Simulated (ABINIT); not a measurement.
## Quasiparticle gap of SrAlSiH (P3m1) in ABINIT

Wanted: ground state, empty states, screening and self-energy for SrAlSiH (P3m1).

Main program and level: ABINIT 10.8.3; LDA and many-body steps on it, plane waves.

### Step 1. Set-up

The structure is trigonal, space group P3m1 (No. 156). Conventional cell: a = 4.229 Å, b = 4.229 Å, c = 4.965 Å, α = 90.00°, β = 90.00°, γ = 120.00°. Nearest to Sr lie 3 H at 2.50 Å and 3 Si at 3.29 Å. Nearest to Al lie 1 H at 1.75 Å and 3 Si at 2.49 Å. Si has 3 Al at 2.49 Å and 3 Sr at 3.29 Å and 3 H at 3.30 Å nearest. H has 1 Al at 1.75 Å and 3 Sr at 2.50 Å nearest. Farther neighbours are not listed.

The cell and positions are those that the Materials Project relaxed with its own functionals (PBE, PBE+U or r2SCAN), kept fixed.

### Step 2. Ground state

This step: ABINIT 10.8.3; DFT, LDA, plane waves, norm-conserving pseudopotentials.

The ground-state density comes first.

run.abi

```
acell 3*1.0 Angstrom
rprim 
  4.229390707967 0.000000000008 0.000000000000
  -2.114695353990 3.662759795625 0.000000000000
  0.000000000000 0.000000000000 4.964784000000
ntypat 4
znucl 38 13 14 1
natom 4
typat 1 2 3 4
xred 
  0.000000000000 0.000000000000 0.000185000000
  0.666666666667 0.333333333333 0.460426000000
  0.333333333333 0.666666666667 0.554735000000
  0.666666666667 0.333333333333 0.107654000000
pp_dirpath "pseudos"
pseudos "Sr.upf, Al.upf, Si.upf, H.upf"
ecut 31
ngkpt 6 6 4
nshiftk 1
shiftk 0 0 0
kptopt 1
chksymbreak 0
nband 15
occopt 1
tolvrs 1e-10
nstep 60
prtwf 0
optforces 0
optstress 0
indata_prefix "in"
outdata_prefix "out"
tmpdata_prefix "tmp"
```

Run with:

```sh
OMP_NUM_THREADS=1 mpirun -n 4 abinit run.abi > log
```

Numbers of over 12 decimals in the logs are rounded to 6 here.

What it wrote:

```text
.Version 10.8.3 of ABINIT. v10.8.2 released Aug 2026.

 Symmetries : space group P3 m 1 (#156); Bravais hP (primitive hexag.)
================================================================================
 Values of the parameters that define the memory need of the present run
     intxc =       0    ionmov =       0      iscf =       7    lmnmax =       6
     lnmax =       6     mgfft =      48  mpssoang =       3    mqgrid =    3001
     natom =       4  nloc_mem =       1    nspden =       1   nspinor =       1
    nsppol =       1      nsym =       6    n1xccc =    2501    ntypat =       4
    occopt =       1   xclevel =       1
-    mband =          15        mffmem =           1         mkmem =           6
       mpw =        4317          nfft =       97200          nkpt =          24
================================================================================
  Rough estimation (10% accuracy) of disk space for files :
================================================================================

--------------------------------------------------------------------------------
------------- Echo of variables that govern the present computation ------------
--------------------------------------------------------------------------------
 -outvars: echo values of preprocessed input variables --------
            acell      1.8897261259E+00  1.8897261259E+00  1.8897261259E+00 Bohr

      chksymbreak           0
             ecut      3.10000000E+01 Hartree
-          fftalg         312

              ixc       -1012
              kpt      0.00000000E+00  0.00000000E+00  0.00000000E+00
                       1.66666667E-01  0.00000000E+00  0.00000000E+00
                       3.33333333E-01  0.00000000E+00  0.00000000E+00
                       5.00000000E-01  0.00000000E+00  0.00000000E+00
                       1.66666667E-01  1.66666667E-01  0.00000000E+00
                       3.33333333E-01  1.66666667E-01  0.00000000E+00
                       3.33333333E-01  3.33333333E-01  0.00000000E+00
                       0.00000000E+00  0.00000000E+00  2.50000000E-01
                       1.66666667E-01  0.00000000E+00  2.50000000E-01
   [... 13 further rows ...]
                       3.33333333E-01  1.66666667E-01  5.00000000E-01
                       3.33333333E-01  3.33333333E-01  5.00000000E-01
         kptrlatt        6    0    0      0    6    0      0    0    4
          kptrlen      3.75283281E+01
P           mkmem           6
            natom           4
            nband          15
            ngfft          45      45      48
             nkpt          24
            nstep          60
             nsym           6
           ntypat           4
              occ      2.000000  2.000000  2.000000  2.000000  2.000000  2.000000
                       2.000000  2.000000  2.000000  0.000000  0.000000  0.000000
[...]
optforces           0
        optstress           0
            prtwf           0
            rprim      4.2293907080E+00  8.0000000000E-12  0.0000000000E+00
[...]
spgroup         156

           tolvrs      1.00000000E-10

             xred      0.0000000000E+00  0.0000000000E+00  1.8500000000E-04
[...]
znucl       38.00000   13.00000   14.00000    1.00000

================================================================================

 chkinp: Checking input parameters for consistency.

================================================================================
== DATASET  1 ==================================================================
-   mpi_nproc: 4, omp_nthreads: 1 (-1 if OMP is not activated)

--- !DatasetInfo
iteration_state: {dtset: 1, }
dimensions: {natom: 4, nkpt: 24, mband: 15, nsppol: 1, nspinor: 1, nspden: 1, mpw: 4317, }
cutoff_energies: {ecut:  31.0, pawecutdg:  -1.0, }
electrons: {nelect:   1.80000000E+01, charge:   0.00000000E+00, occopt:   1.00000000E+00, tsmear:   1.00000000E-02, }

 Real(R)+Recip(G) space primitive vectors, cartesian coordinates (Bohr,Bohr^-1):
 R(1)=  7.9923901  0.0000000  0.0000000  G(1)=  0.1251190  0.0722375  0.0000000
 R(2)= -3.9961951  6.9216129  0.0000000  G(2)=  0.0000000  0.1444750  0.0000000
 R(3)=  0.0000000  0.0000000  9.3820820  G(3)=  0.0000000  0.0000000  0.1065861
 Unit cell volume ucvol=  5.1901894E+02 bohr^3
 Angles (23,13,12)=  9.00000000E+01  9.00000000E+01  1.20000000E+02 degrees

 getcut: wavevector=  0.0000  0.0000  0.0000  ngfft=  45  45  48
         ecut(hartree)=     31.000   => boxcut(ratio)=   2.04125

--- Pseudopotential description ------------------------------------------------
- Sr Generated using ONCVPSP code by D. R. Hamann
- 38.00000  10.00000  180309                  znucl, zion, pspdat
12 -1012 2 -1 1812                            pspcod,pspxc,lmax,lloc,mmax
     nproj     2     2     2
  pspatm : epsatm=   12.22067766
         --- l  ekb(1:nproj) -->
[...]
pspatm: atomic psp has been read  and splines computed

- Al Generated using ONCVPSP code by D. R. Hamann
- 13.00000   3.00000  180309                  znucl, zion, pspdat
12 -1012 2 -1 1854                            pspcod,pspxc,lmax,lloc,mmax
     nproj     2     2     2
  pspatm : epsatm=    0.57439143
         --- l  ekb(1:nproj) -->
[...]
pspatm: atomic psp has been read  and splines computed

- Si Generated using ONCVPSP code by D. R. Hamann
- 14.00000   4.00000  180309                  znucl, zion, pspdat
12 -1012 2 -1 1510                            pspcod,pspxc,lmax,lloc,mmax
     nproj     2     2     2
  pspatm : epsatm=    6.67003958
         --- l  ekb(1:nproj) -->
[...]
pspatm: atomic psp has been read  and splines computed

- H Generated using ONCVPSP code by D. R. Hamann
-  1.00000   1.00000  180309                  znucl, zion, pspdat
12 -1012 1 -1 1180                            pspcod,pspxc,lmax,lloc,mmax
     nproj     2     1     0
  pspatm : epsatm=    0.35439867
         --- l  ekb(1:nproj) -->
[...]
1   -0.275071
 pspatm: atomic psp has been read  and splines computed

   3.56751132E+02                                ecore*ucvol(ha*bohr**3)
--------------------------------------------------------------------------------

_setup2: Arith. and geom. avg. npw (full set) are    4278.243    4278.219

================================================================================

--- !BeginCycle
iteration_state: {dtset: 1, }
solver: {iscf: 7, nstep: 60, nline: 4, wfoptalg: 0, }
tolerances: {tolvrs: 1.00E-10, }

     iter   Etot(hartree)      deltaE(h)  residm     vres2
 ETOT  1  -41.511043899235    -4.151E+01 3.870E-02 1.218E+02
 ETOT  2  -41.540204363011    -2.916E-02 7.942E-03 2.698E+00
 ETOT  3  -41.540579433873    -3.751E-04 9.789E-03 7.772E-02
 ETOT  4  -41.540585570677    -6.137E-06 3.477E-03 4.775E-03
 ETOT  5  -41.540585919052    -3.484E-07 9.235E-04 1.789E-04
 ETOT  6  -41.540585933371    -1.432E-08 6.292E-04 1.216E-05
 ETOT  7  -41.540585934339    -9.672E-10 2.798E-04 5.918E-07
 ETOT  8  -41.540585934379    -4.032E-11 4.932E-04 1.360E-08
 ETOT  9  -41.540585934382    -2.657E-12 2.172E-04 6.518E-10
 ETOT 10  -41.540585934381     7.532E-13 3.344E-04 1.808E-11

 At SCF step   10       vres2   =  1.81E-11 < tolvrs=  1.00E-10 =>converged.

--- !ResultsGS
iteration_state: {dtset: 1, }
comment   : Summary of ground state results
lattice_vectors:
- [  7.9923901,   0.0000000,   0.0000000, ]
- [ -3.9961951,   6.9216129,   0.0000000, ]
- [  0.0000000,   0.0000000,   9.3820820, ]
lattice_lengths: [   7.99239,    7.99239,    9.38208, ]
lattice_angles: [ 90.000,  90.000, 120.000, ] # degrees, (23, 13, 12)
lattice_volume:   5.1901894E+02
convergence: {deltae:  7.532E-13, res2:  1.808E-11, residm:  3.344E-04, diffor:  0.000E+00, }
etotal    :  -4.15405859E+01
entropy   :   0.00000000E+00
fermie    :   2.05492941E-01
cartesian_stress_tensor: null
pressure_GPa: null
xred      :
- [  0.0000E+00,   0.0000E+00,   1.8500E-04, Sr]
- [  6.6667E-01,   3.3333E-01,   4.6043E-01, Al]
- [  3.3333E-01,   6.6667E-01,   5.5473E-01, Si]
- [  6.6667E-01,   3.3333E-01,   1.0765E-01,  H]
cartesian_forces: null
force_length_stats: {min: null, max: null, mean: null, }

 Integrated electronic density in atomic spheres:
 ------------------------------------------------
 Atom  Sphere_radius  Integrated_density
[...]
4        2.00000          1.36266238
================================================================================

 ----iterations are completed or convergence reached----

 Mean square residual over all n,k,spin=   27.541E-07; max=  33.436E-05
 reduced coordinates (array xred) for    4 atoms
       0.000000000000      0.000000000000      0.000185000000
       0.666666666667      0.333333333333      0.460426000000
       0.333333333333      0.666666666667      0.554735000000
       0.666666666667      0.333333333333      0.107654000000
 rms dE/dt=  0.0000E+00; max dE/dt=  0.0000E+00; dE/dt below (all hartree)
    1       0.000000000000      0.000000000000      0.000000000000
    2       0.000000000000      0.000000000000      0.000000000000
    3       0.000000000000      0.000000000000      0.000000000000
    4       0.000000000000      0.000000000000      0.000000000000

 cartesian coordinates (angstrom) at end:
    1      0.000000     0.000000     0.000918485
    2      2.114695     1.220920     2.285916
    3     -4.33e-12     2.441840     2.754139
    4      2.114695     1.220920     0.534479
 length scales=  1.889726125908  1.889726125908  1.889726125908 bohr
              =  1.000000000000  1.000000000000  1.000000000000 angstroms
 prteigrs : about to open file out_EIG
 Fermi (or HOMO) energy (hartree) =   0.20549   Average Vxc (hartree)=  -0.34752
 Eigenvalues (hartree) for nkpt=  24  k points:
 kpt#   1, nband= 15, wtk=  0.00694, kpt=  0.0000  0.0000  0.0000 (reduced coord)
  -1.08290   -0.42642   -0.42016   -0.42016   -0.13861    0.04448    0.15218    0.18095
   0.18095    0.25842    0.31265    0.31265    0.36086    0.36106    0.37375
 prteigrs : prtvol=0 or 1, do not print more k-points.

--- !EnergyTerms
iteration_state     : {dtset: 1, }
comment             : Components of total free energy in Hartree
kinetic             :  1.20637846063118E+01
hartree             :  6.33980455666963E+00
xc                  : -1.13333119017071E+01
Ewald energy        : -2.98041608114983E+01
psp_core            :  6.87356673991223E-01
local_psp           : -2.56716327037941E+01
non_local_psp       :  6.17757364564599E+00
total_energy        : -4.15405859343808E+01
total_energy_eV     : -1.13037692874480E+03
band_energy         : -4.07790809456101E+00

== END DATASET(S) ==============================================================
================================================================================

 -outvars: echo values of variables after computation  --------
           etotal     -4.1540585934E+01
            nband          15
             nkpt          24
          spgroup         156
 [... the other variables as echoed above ...]

 Calculation completed.
```

Run time: 16 s. Hardware: 4 MPI ranks of Arm Neoverse V2, shared host; peak memory 0.34 GiB; 63 s of CPU time.

This step gave:

| Item | Value |
| --- | --- |
| total energy | -1130.3769 eV |
| gap | 0.5333 eV |
| k of the valence top | 0, 0, 0.5 |
| k of the conduction bottom | 0.5, 0, 0 |
| least direct gap | 1.231 eV |

The gap is indirect, with the least direct gap 0.70 eV higher.

(Continued in part 2 of 3.)

[Paths, hosts, dates, memory and timing lines, banners, echoed tables and standing remarks are left out of the program output.]

[Logs are printed without paths, hosts, clocks, repeated set-up lines and the standing remarks that a program may print on its own settings, such as how far it seeks lower states.]

[Runs of the session that timed out or met a known fault of the program may be left out.]

[Hosts, paths, dates, database ids (printed as entryN), source tags and the programs' standing remarks are cut or masked in the printed files.]

[G0W0 gaps are taken among the corrected bands and points alone; a level outside them can change the order at an edge.]

[Where the unnamed code stands beside ABINIT at settings called matched, ABINIT's density can come from a denser mesh and the files from another edition; pairs whose starting gaps differed by over 0.03 eV were left out, so agreement reads better than it is.]
